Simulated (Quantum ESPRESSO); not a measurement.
# AlP: band edges, effective masses and transport

Wanted: the gap, valleys, effective masses and constant-relaxation-time transport of AlP.

Main program and level: Quantum ESPRESSO 7.5; DFT LDA, scalar-relativistic, plane waves, GBRV ultrasoft pseudopotentials.

The database entry behind the starting cell differs from later determinations by our own check (0.1 to 0.3 % short, probably kX units), so it need not match the best structure at ambient conditions.

### Step 1. Set-up

The structure is cubic, space group F-43m (No. 216). The conventional cell has a = 5.451 Å, b = 5.451 Å, c = 5.451 Å, α = 90.00°, β = 90.00°, γ = 90.00°. Nearest to Al lie 4 P at 2.36 Å. Nearest to P lie 4 Al at 2.36 Å. Farther neighbours are not listed.

### Step 2. A first look on a coarse mesh

A coarse mesh with broad smearing shows cheaply whether there is a gap and how far the cell is from rest. The later settings follow from it.

probe.in

```
&control
   calculation = 'scf'
   prefix = 'x'
   outdir = './tmp'
   pseudo_dir = './pseudo'
   tprnfor = .true.
   tstress = .true.
   verbosity = 'high'
/
&system
   ibrav = 0
   nat = 2
   ntyp = 2
   ecutwfc = 40.0
   ecutrho = 240.0
   occupations = 'smearing'
   smearing = 'gaussian'
   degauss = 0.01
/
&electrons
   conv_thr = 1.0d-07
   mixing_beta = 0.7
   electron_maxstep = 100
/
ATOMIC_SPECIES
 Al     26.9815  Al.upf
 P      30.9738  P.upf
CELL_PARAMETERS angstrom
     0.000000000    2.725500000    2.725500000
     2.725500000    0.000000000    2.725500000
     2.725500000    2.725500000    0.000000000
ATOMIC_POSITIONS crystal
 Al     0.000000000   0.000000000   0.000000000
 P      0.250000000   0.250000000   0.250000000
K_POINTS automatic
 6 6 6 0 0 0
```

Command:

```bash
OMP_NUM_THREADS=1 mpirun -n 4 pw.x -nk 4 -in probe.in > probe.out
```

What it wrote:

```text
Program PWSCF v.7.5

     This program is part of the open-source Quantum ESPRESSO suite
     for quantum simulation of materials; please cite
         "P. Giannozzi et al., J. Phys.:Condens. Matter 21 395502 (2009);
         "P. Giannozzi et al., J. Phys.:Condens. Matter 29 465901 (2017);
         "P. Giannozzi et al., J. Chem. Phys. 152 154105 (2020);
     in publications or presentations arising from this work. More details at

     Message from routine setup:
     using ibrav=0 with symmetry is DISCOURAGED, use correct ibrav instead

     G-vector sticks info
     --------------------
     sticks:   dense  smooth     PW     G-vecs:    dense   smooth      PW
     Sum         871     583    187                17153     9377    1639

     Using Slab Decomposition

     bravais-lattice index     =            0
     lattice parameter (alat)  =       7.2838  a.u.
     unit-cell volume          =     273.2531 (a.u.)^3
     number of atoms/cell      =            2
     number of atomic types    =            2
     number of electrons       =         8.00
     number of Kohn-Sham states=            8
     kinetic-energy cutoff     =      40.0000  Ry
     charge density cutoff     =     240.0000  Ry
     scf convergence threshold =      1.0E-07
     mixing beta               =       0.7000
     number of iterations used =            8  plain     mixing
     Exchange-correlation=  SLA  PZ   NOGX NOGC
                           (   1   1   0   0   0   0   0)

     celldm(1)=   7.283834  celldm(2)=   0.000000  celldm(3)=   0.000000
     celldm(4)=   0.000000  celldm(5)=   0.000000  celldm(6)=   0.000000

     crystal axes: (cart. coord. in units of alat)
               a(1) = (   0.000000   0.707107   0.707107 )
               a(2) = (   0.707107   0.000000   0.707107 )
               a(3) = (   0.707107   0.707107   0.000000 )

     reciprocal axes: (cart. coord. in units 2 pi/alat)
               b(1) = ( -0.707107  0.707107  0.707107 )
               b(2) = (  0.707107 -0.707107  0.707107 )
               b(3) = (  0.707107  0.707107 -0.707107 )

     PseudoPot. # 1 for Al read from file:
     ./pseudo/Al.upf
     Pseudo is Ultrasoft + core correction, Zval =  3.0
     Using radial grid of  893 points,  3 beta functions with:
                l(1) =   0
                l(2) =   1
                l(3) =   2
     Q(r) pseudized with  8 coefficients,  rinner =    0.900   0.900   0.900
                                                       0.900   0.900

     PseudoPot. # 2 for P  read from file:
     ./pseudo/P.upf
     Pseudo is Ultrasoft + core correction, Zval =  5.0
     Using radial grid of  903 points,  6 beta functions with:
                l(1) =   0
                l(2) =   0
                l(3) =   1
                l(4) =   1
                l(5) =   2
                l(6) =   2
     Q(r) pseudized with  8 coefficients,  rinner =    1.300   1.300   1.300
                                                       1.300   1.300

     atomic species   valence    mass     pseudopotential
     Al                3.00    26.98150     Al( 1.00)
     P                 5.00    30.97380     P ( 1.00)

     24 Sym. Ops. (no inversion) found

                                    s                        frac. trans.

      isym =  1     identity

 cryst.   s( 1) = (     1          0          0      )
                  (     0          1          0      )
                  (     0          0          1      )

 cart.    s( 1) = (  1.0000000 -0.0000000  0.0000000 )
                  ( -0.0000000  1.0000000  0.0000000 )
                  ( -0.0000000  0.0000000  1.0000000 )

      isym =  2     180 deg rotation - cart. axis [0,0,1]

 cryst.   s( 2) = (     0          1         -1      )
                  (     1          0         -1      )
                  (     0          0         -1      )

 cart.    s( 2) = ( -1.0000000  0.0000000  0.0000000 )
                  (  0.0000000 -1.0000000  0.0000000 )
                  (  0.0000000 -0.0000000  1.0000000 )

      isym =  3     180 deg rotation - cart. axis [0,1,0]

 cryst.   s( 3) = (     0         -1          1      )
                  (     0         -1          0      )
                  (     1         -1          0      )

 cart.    s( 3) = ( -1.0000000 -0.0000000 -0.0000000 )
                  (  0.0000000  1.0000000 -0.0000000 )
                  (  0.0000000  0.0000000 -1.0000000 )

      isym =  4     180 deg rotation - cart. axis [1,0,0]

 cryst.   s( 4) = (    -1          0          0      )
                  (    -1          0          1      )
                  (    -1          1          0      )

 cart.    s( 4) = (  1.0000000  0.0000000 -0.0000000 )
                  ( -0.0000000 -1.0000000 -0.0000000 )
                  ( -0.0000000 -0.0000000 -1.0000000 )

      isym =  5     120 deg rotation - cart. axis [-1,-1,-1]

 cryst.   s( 5) = (     0          0          1      )
[...]
cart.    s( 5) = (  0.0000000  1.0000000 -0.0000000 )
[...]
isym =  6     120 deg rotation - cart. axis [-1,1,1]

 cryst.   s( 6) = (     1         -1          0      )
[...]
cart.    s( 6) = ( -0.0000000 -1.0000000 -0.0000000 )
[...]
isym =  7     120 deg rotation - cart. axis [1,1,-1]

 cryst.   s( 7) = (    -1          1          0      )
[...]
cart.    s( 7) = ( -0.0000000  1.0000000  0.0000000 )
[...]
isym =  8     120 deg rotation - cart. axis [1,-1,1]

 cryst.   s( 8) = (     0          0         -1      )
[...]
cart.    s( 8) = (  0.0000000 -1.0000000  0.0000000 )
[...]
isym =  9     120 deg rotation - cart. axis [1,1,1]

 cryst.   s( 9) = (     0          1          0      )
[...]
cart.    s( 9) = ( -0.0000000  0.0000000  1.0000000 )
[...]
isym = 10     120 deg rotation - cart. axis [-1,1,-1]

 cryst.   s(10) = (    -1          0          1      )
[...]
cart.    s(10) = (  0.0000000 -0.0000000  1.0000000 )
[...]
isym = 11     120 deg rotation - cart. axis [1,-1,-1]

 cryst.   s(11) = (     1          0         -1      )
[...]
cart.    s(11) = (  0.0000000  0.0000000 -1.0000000 )
[...]
isym = 12     120 deg rotation - cart. axis [-1,-1,1]

 cryst.   s(12) = (     0         -1          0      )
[...]
cart.    s(12) = ( -0.0000000 -0.0000000 -1.0000000 )
[...]
occupation numbers
     1.0000   1.0000   1.0000   1.0000   0.0000   0.0000   0.0000   0.0000

          k = 0.1179 0.1179-0.1179 (  1173 PWs)   bands (ev):

    -6.3803   2.9649   4.6318   4.6318   8.3465   9.7699   9.7699  10.4014

     occupation numbers
     1.0000   1.0000   1.0000   1.0000   0.0000   0.0000   0.0000   0.0000

          k = 0.2357 0.2357-0.2357 (  1167 PWs)   bands (ev):

    -5.5767   0.4650   4.2516   4.2516   7.7713   9.8285   9.8285  12.6425

     occupation numbers
     1.0000   1.0000   1.0000   1.0000   0.0000   0.0000   0.0000   0.0000

          k =-0.3536-0.3536 0.3536 (  1170 PWs)   bands (ev):

    -4.9727  -0.7502   4.0991   4.0991   7.5321   9.6011   9.6012  12.9555

     occupation numbers
     1.0000   1.0000   1.0000   1.0000   0.0000   0.0000   0.0000   0.0000

          k = 0.2357 0.0000-0.0000 (  1171 PWs)   bands (ev):

    -6.2767   3.1464   4.1144   4.1144   8.3335   9.4192  10.6419  10.6419

     occupation numbers
     1.0000   1.0000   1.0000   1.0000   0.0000   0.0000   0.0000   0.0000

          k = 0.3536 0.1179-0.1179 (  1164 PWs)   bands (ev):

    -5.6259   1.2138   3.5067   3.6776   8.1456   9.7146  10.5384  11.2014

     occupation numbers
     1.0000   1.0000   1.0000   1.0000   0.0000   0.0000   0.0000   0.0000

          k =-0.2357-0.4714 0.4714 (  1165 PWs)   bands (ev):

    -4.8519  -0.3876   2.8275   3.6525   8.0644   9.8395  10.7229  12.1602

     occupation numbers
     1.0000   1.0000   1.0000   1.0000   0.0000   0.0000   0.0000   0.0000

          k =-0.1179-0.3536 0.3536 (  1166 PWs)   bands (ev):

    -5.0705   0.0174   2.5969   4.0373   8.4880   9.8750  10.4324  12.4652

     occupation numbers
     1.0000   1.0000   1.0000   1.0000   0.0000   0.0000   0.0000   0.0000

          k = 0.0000-0.2357 0.2357 (  1175 PWs)   bands (ev):

[...]
occupation numbers
[...]
k = 0.4714 0.0000-0.0000 (  1174 PWs)   bands (ev):

[...]
occupation numbers
[...]
k =-0.1179-0.5893 0.5893 (  1169 PWs)   bands (ev):

[...]
occupation numbers
[...]
k =-0.0000-0.4714 0.4714 (  1141 PWs)   bands (ev):

[...]
occupation numbers
[...]
k =-0.7071 0.0000 0.0000 (  1162 PWs)   bands (ev):

    -4.2955  -0.5157   2.7304   2.7304   6.3118   7.1962  15.7607  15.7612

     occupation numbers
     1.0000   1.0000   1.0000   1.0000   0.0000   0.0000   0.0000   0.0000

          k =-0.2357-0.4714 0.7071 (  1173 PWs)   bands (ev):

    -4.9384   0.3861   2.1382   3.2461   8.6222   9.5904  10.2544  12.9838

     occupation numbers
     1.0000   1.0000   1.0000   1.0000   0.0000   0.0000   0.0000   0.0000

          k =-0.1179-0.3536 0.5893 (  1164 PWs)   bands (ev):

    -4.4629  -0.1972   1.6777   2.8442   8.8241   9.7191  11.6476  12.4187

     occupation numbers
     1.0000   1.0000   1.0000   1.0000   0.0000   0.0000   0.0000   0.0000

          k =-0.7071 0.2357 0.0000 (  1166 PWs)   bands (ev):

    -4.2558  -0.2456   1.9031   2.1398   8.0835   9.0622  12.4108  12.7504

     occupation numbers
     1.0000   1.0000   1.0000   1.0000   0.0000   0.0000   0.0000   0.0000

     the Fermi energy is     5.7167 ev

!    total energy              =     -22.29261365 Ry
     estimated scf accuracy    <       0.00000007 Ry
     smearing contrib. (-TS)   =      -0.00000000 Ry
     internal energy E=F+TS    =     -22.29261365 Ry

     The total energy is F=E-TS. E is the sum of the following terms:
     one-electron contribution =       3.52192333 Ry
     hartree contribution      =       1.83541771 Ry
     xc contribution           =     -10.18124417 Ry
     ewald contribution        =     -17.46871052 Ry

     convergence has been achieved in   5 iterations

     Forces acting on atoms (cartesian axes, Ry/au):

     atom    1 type  1   force =    -0.00000000   -0.00000000    0.00000000
     atom    2 type  2   force =     0.00000000    0.00000000   -0.00000000
     The non-local contrib.  to forces
     atom    1 type  1   force =     0.00000000   -0.00000000    0.00000000
     atom    2 type  2   force =     0.00000000    0.00000000    0.00000000
     The ionic contribution  to forces
     atom    1 type  1   force =     0.00000000   -0.00000000   -0.00000000
     atom    2 type  2   force =    -0.00000000    0.00000000   -0.00000000
     The local contribution  to forces
     atom    1 type  1   force =     0.00000000    0.00000000   -0.00000000
     atom    2 type  2   force =     0.00000000    0.00000000    0.00000000
     The core correction contribution to forces
     atom    1 type  1   force =     0.00000000    0.00000000    0.00000000
     atom    2 type  2   force =     0.00000000    0.00000000    0.00000000
     The Hubbard contrib.    to forces
     atom    1 type  1   force =     0.00000000    0.00000000    0.00000000
     atom    2 type  2   force =     0.00000000    0.00000000    0.00000000
     The SCF correction term to forces
     atom    1 type  1   force =    -0.00000000    0.00000000    0.00000000
     atom    2 type  2   force =     0.00000000   -0.00000000   -0.00000000

     Total force =     0.000000     Total SCF correction =     0.000000

     Computing stress (Cartesian axis) and pressure

          total   stress  (Ry/bohr**3)                   (kbar)     P=       -8.66
  -0.00005887  -0.00000000  -0.00000000           -8.66       -0.00       -0.00
   0.00000000  -0.00005887  -0.00000000            0.00       -8.66       -0.00
  -0.00000000   0.00000000  -0.00005887           -0.00        0.00       -8.66

     kinetic stress (kbar)   2418.64      0.00      0.00
                                0.00   2418.64      0.00
                                0.00     -0.00   2418.64

     local   stress (kbar)   -843.99     -0.00     -0.00
                               -0.00   -843.99     -0.00
                               -0.00     -0.00   -843.99

     nonloc. stress (kbar)   2283.93      0.00     -0.00
                               -0.00   2283.93     -0.00
                               -0.00     -0.00   2283.93

     hartree stress (kbar)    329.36      0.00      0.00
                                0.00    329.36      0.00
                                0.00      0.00    329.36

     exc-cor stress (kbar)   1731.69      0.00      0.00
                                0.00   1731.69      0.00
                                0.00      0.00   1731.69

     corecor stress (kbar)  -2793.55     -0.00     -0.00
                               -0.00  -2793.55     -0.00
                               -0.00     -0.00  -2793.55

     ewald   stress (kbar)  -3134.74      0.00      0.00
                                0.00  -3134.74      0.00
                                0.00      0.00  -3134.74

     hubbard stress (kbar)      0.00      0.00      0.00
                                0.00      0.00      0.00
                                0.00      0.00      0.00

     DFT-D   stress (kbar)      0.00      0.00      0.00
[...]
XDM     stress (kbar)      0.00      0.00      0.00
[...]
dft-nl  stress (kbar)      0.00      0.00      0.00
                                0.00      0.00      0.00
                                0.00      0.00      0.00

     TS-vdW  stress (kbar)      0.00      0.00      0.00
                                0.00      0.00      0.00
                                0.00      0.00      0.00

     MDB     stress (kbar)      0.00      0.00      0.00
                                0.00      0.00      0.00
                                0.00      0.00      0.00

     3D-RISM stress (kbar)      0.00      0.00      0.00
                                0.00      0.00      0.00
                                0.00      0.00      0.00

     Writing all to output data dir ./tmp/x.save/ :
     XML data file, charge density, pseudopotentials, collected wavefunctions

   JOB DONE.
```

It took 2.2 s on 4 MPI ranks of Intel Xeon Platinum 8488C (Sapphire Rapids), shared host; peak memory 0.08 GiB.

Numbers from this step:

* free energy: -303.3065 eV
* energy per atom: -151.6532 eV
* volume per atom: 20.25 Å³
* pressure: -0.866 GPa
* gap on the ground-state mesh: 1.430 eV

The cell starts near rest (-0.9 GPa), and the mesh shows a gap of 1.43 eV.

(Continued in part 2 of 4.)

[Launcher and loader lines and one remark on files are left out of these logs.]

[Logs are printed without paths, hosts, clocks, repeated set-up lines and the standing remarks that a program may print on its own settings, such as how far it seeks lower states.]

[Hosts, paths, dates, database ids (printed as entryN), source tags and the programs' standing remarks are cut or masked in the printed files.]
